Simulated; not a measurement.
# Rb (Im-3m, 1 atom in the cell): phonon inputs changed, part 2 of 2

Wanted: the effect of changed and faulty phonon settings on Rb (Im-3m, 1 atom in the cell).

DFT PBEsol, scalar-relativistic, plane waves, PAW; PAW set soft_1.

So far, highest frequency on the path or at a solved wavevector (cm⁻¹): step 2 (response at finite wavevector) 49.6; step 4 (q mesh 2×2×2, occupations Fermi-Dirac, smearing width 0.25 eV) 49.2.

The database entry behind the starting cell lists a temperature near 78 K, so it need not match the best structure at ambient conditions.

## 5. Test: Gaussian smearing 0.3 eV

The change under test: Gaussian smearing 0.3 eV. Smearing changes how the states near the Fermi level or the gap screen a displacement. Against the base run the input also has a 2×2×2 q mesh.

Contents of input.yaml:

```yaml
crystal:
  lattice:
    - [-2.7843797536, 2.7843797536, 2.7843797536]
    - [2.7843797536, -2.7843797536, 2.7843797536]
    - [2.7843797536, 2.7843797536, -2.7843797536]
  atoms:
    - { symbol: Rb, position: [0.0, 0.0, 0.0] }
kpoints:
  mp_grid: { grid: [12, 12, 12] }
hamiltonian:
  xc: pbesol
  pseudopotentials: { kind: paw, paw: { folder: soft_1 }, xc_functional: pbe }
scf:
  occupations: { method: gaussian, width: 0.3 }
output:
  eigenvalues: true
phonons:
  method: dfpt
  qmesh: [2, 2, 2]
  temperatures: { t_max: 1000, t_step: 50 }
  qpath:
    path:
      - [[0.0, 0.0, 0.0], [0.5, -0.5, 0.5], [0.0, 0.0, 0.5], [0.0, 0.0, 0.0], [0.25, 0.25, 0.25], [0.5, -0.5, 0.5]]
      - [[0.25, 0.25, 0.25], [0.0, 0.0, 0.5]]
    npoints: 10
```

On the command line:

```console
> dft run input.yaml --threads 4 --pin off --max-ram 10240MiB --backend cpu --events-out ev --progress --plain --runs-dir out
```

Numbers of over 12 decimals in the logs are rounded to 6 here.

Output:

```text
[...]
Crystal: 1 atoms, lattice volume = 86.347 Å³
Basis set: ecut = 420 eV, 1721 PW (Γ), exchange–correlation on 72×72×72 points (8 copies of the dense FFT grid, shifted against one another)
Bands: 9, of which v1, the nominal top of the filled ones, is band 5 counted from 1 (4 counted from 0)
Symmetry: 48 space group operations
k-points: 72 of 1728
[...]
SCF iter   1: F=—  HF=-3217.033591 eV  |F-HF|=—  |Δ(HF+E_count)|=         —  Δρ=2.69e-3  dr2=1.96e-2  ethr=3.10e-3  ⟨swp⟩=6.0  Hψ=4582  notcnv=0
[...]
SCF iter   9: F=-3217.029033 eV  HF=-3217.029033 eV  |F-HF|=9.09e-13  |Δ(HF+E_count)|=  4.00e-11  Δρ=3.37e-8  dr2=8.88e-13  ethr=1.00e-12  ⟨swp⟩=7.0  Hψ=3343  notcnv=0
SCF 1 converged in 9 iterations: F = -3217.029033 eV  dr2 = 8.88e-13
[...]
SCF converged after 9 iterations
Free energy (F): -3217.029033 eV
[...]
Internal energy: -3216.988350 eV  (E = F + TS)
E sigma→0 (E₀):  -3217.008691 eV
Entropy (-TS):   -0.040682 eV (-40.682 meV/atom)
Fermi energy:    2.103868 eV
[...]
--- Band table (eV; the first three rows and the last of 72) ---
[...]
ASR residual: 7.844e-5 → 0.000e0 eV/Å²; symmetrization residual: 2.220e-15 eV/Å²
  ASR residual per site (eV/Å²): 7.84e-5
  Γ frequencies (cm⁻¹): 0.00 0.00 0.00
--- Phonons (arbitrary-q DFPT): 3 irreducible q on the 2×2×2 mesh ---
[...]
interpolated dispersion: 62 rows × 3 modes
[...]
```

The job ended after 14 s (4 threads of Intel Xeon Platinum 8488C (Sapphire Rapids), shared host; peak memory 1.1 GiB; 53 s of CPU time).

This step gave:

```
sum-rule residual before enforcement                    : 7.84e-5 eV/Å²
highest frequency on the path or at a solved wavevector : 49.54 cm⁻¹
logarithmic mean frequency                              : 29.1 cm⁻¹
lowest mode on the q mesh (acoustic modes at Γ apart)   : 9.82 cm⁻¹
vibrational entropy at 300 K                            : 74.04 J/(mol atoms K)
```

Frequencies (cm⁻¹) solved at each irreducible wavevector; negative means imaginary. Frequencies by wavevector, by row:

| q in reciprocal lattice units | star | mode 1 | mode 2 | mode 3 |
| --- | --- | --- | --- | --- |
| 0 0 0 | 1 | 0 | 0 | 0 |
| 0 0 -0.5 | 6 | 9.8 | 31 | 49.5 |
| -0.5 -0.5 -0.5 | 1 | 46.1 | 46.1 | 46.1 |

With Gaussian smearing 0.3 eV the modes at the wavevectors that both meshes hold move by up to 0.9 cm⁻¹.

## 6. Test: response accuracy high

The change under test: response accuracy high. The key sets when the response loops end. Against the base run the input also has a 2×2×2 q mesh.

input.yaml: that of step 5 with these lines changed.

```diff
@@ -13,3 +13,3 @@
 scf:
-  occupations: { method: gaussian, width: 0.3 }
+  occupations: { method: methfessel_paxton, width: 0.2 }
 output:
@@ -25 +25,2 @@
     npoints: 10
+  response_accuracy: high
```

Output:

```text
[...]
Crystal: 1 atoms, lattice volume = 86.347 Å³
Basis set: ecut = 420 eV, 1721 PW (Γ), exchange–correlation on 72×72×72 points (8 copies of the dense FFT grid, shifted against one another)
Bands: 9, of which v1, the nominal top of the filled ones, is band 5 counted from 1 (4 counted from 0)
Symmetry: 48 space group operations
k-points: 72 of 1728
[...]
SCF iter   1: F=—  HF=-3217.012478 eV  |F-HF|=—  |Δ(HF+E_count)|=         —  Δρ=2.70e-3  dr2=1.97e-2  ethr=3.10e-3  ⟨swp⟩=5.9  Hψ=4732  notcnv=0
[...]
SCF iter   9: F=-3217.008062 eV  HF=-3217.008062 eV  |F-HF|=4.55e-13  |Δ(HF+E_count)|=  3.46e-11  S|Δr|=    0.00e0  Δρ=3.42e-8  dr2=8.91e-13  ethr=1.00e-12  ⟨swp⟩=7.3  Hψ=3291  notcnv=0
SCF 1 converged in 9 iterations: F = -3217.008062 eV  dr2 = 8.91e-13
[...]
SCF converged after 9 iterations
[...]
Free energy (F): -3217.008062 eV
[...]
Internal energy: -3217.006598 eV  (E = F + TS)
E sigma→0 (E₀):  -3217.007696 eV
Entropy (-TS):   -0.001464 eV (-1.464 meV/atom)
Fermi energy:    2.106838 eV
[...]
--- Band table (eV; the first three rows and the last of 72) ---
[...]
ASR residual: 8.255e-5 → 0.000e0 eV/Å²; symmetrization residual: 3.824e-15 eV/Å²
  ASR residual per site (eV/Å²): 8.25e-5
  Γ frequencies (cm⁻¹): 0.00 0.00 0.00
--- Phonons (arbitrary-q DFPT): 3 irreducible q on the 2×2×2 mesh ---
[...]
interpolated dispersion: 62 rows × 3 modes
[...]
```

Wall time 15 s (4 threads); peak memory 1.1 GiB; 54 s of CPU time.

This step gave:

```
sum-rule residual before enforcement                    : 8.25e-5 eV/Å²
highest frequency on the path or at a solved wavevector : 49.6 cm⁻¹
mean frequency                                          : 31.6 cm⁻¹
logarithmic mean frequency                              : 28.9 cm⁻¹
lowest mode on the q mesh (acoustic modes at Γ apart)   : 8.94 cm⁻¹
zero-point energy per atom                              : 5.88 meV
vibrational entropy at 300 K                            : 74.28 J/(mol atoms K)
```

Frequencies (cm⁻¹) solved at each irreducible wavevector; negative means imaginary. Frequencies by wavevector, by row:

| q in reciprocal lattice units | star | mode 1 | mode 2 | mode 3 |
| --- | --- | --- | --- | --- |
| 0 0 0 | 1 | 0 | 0 | 0 |
| 0 0 -0.5 | 6 | 8.9 | 30.8 | 49.6 |
| -0.5 -0.5 -0.5 | 1 | 46 | 46 | 46 |

With response accuracy high the modes at the wavevectors that both meshes hold move by less than 0.1 cm⁻¹.

## 7. Summary of results

- highest frequency, base (4×4×4): 49.6 cm⁻¹
- highest frequency, Fermi-Dirac smearing 0.25 eV (2×2×2): 49.2 cm⁻¹
- highest frequency, Gaussian smearing 0.3 eV (2×2×2): 49.5 cm⁻¹
- highest frequency, response accuracy high (2×2×2): 49.6 cm⁻¹

**Reading.** Of the tests that ran, the largest move (1.4 cm⁻¹) comes with Fermi-Dirac smearing 0.25 eV. With fixed occupations the run was refused at the start: fixed occupations on a metal. With Fermi-Dirac smearing 0.25 eV the modes at the wavevectors that both meshes hold move by up to 1.4 cm⁻¹. With Gaussian smearing 0.3 eV the modes at the wavevectors that both meshes hold move by up to 0.9 cm⁻¹. With response accuracy high the modes at the wavevectors that both meshes hold move by less than 0.1 cm⁻¹. With no gap, or one that is small against the smearing, the frequencies hang on the k mesh and the smearing, most of all near Kohn anomalies. The PAW files were made for PBE and serve the other functionals too. These are harmonic frequencies at zero temperature: anharmonic shifts, linewidths and thermal expansion are left out.

[Logs are printed without paths, hosts, clocks, repeated set-up lines and the standing remarks that a program may print on its own settings, such as how far it seeks lower states.]

[Hosts, paths, dates, database ids (printed as entryN), source tags and the programs' standing remarks are cut or masked in the printed files.]
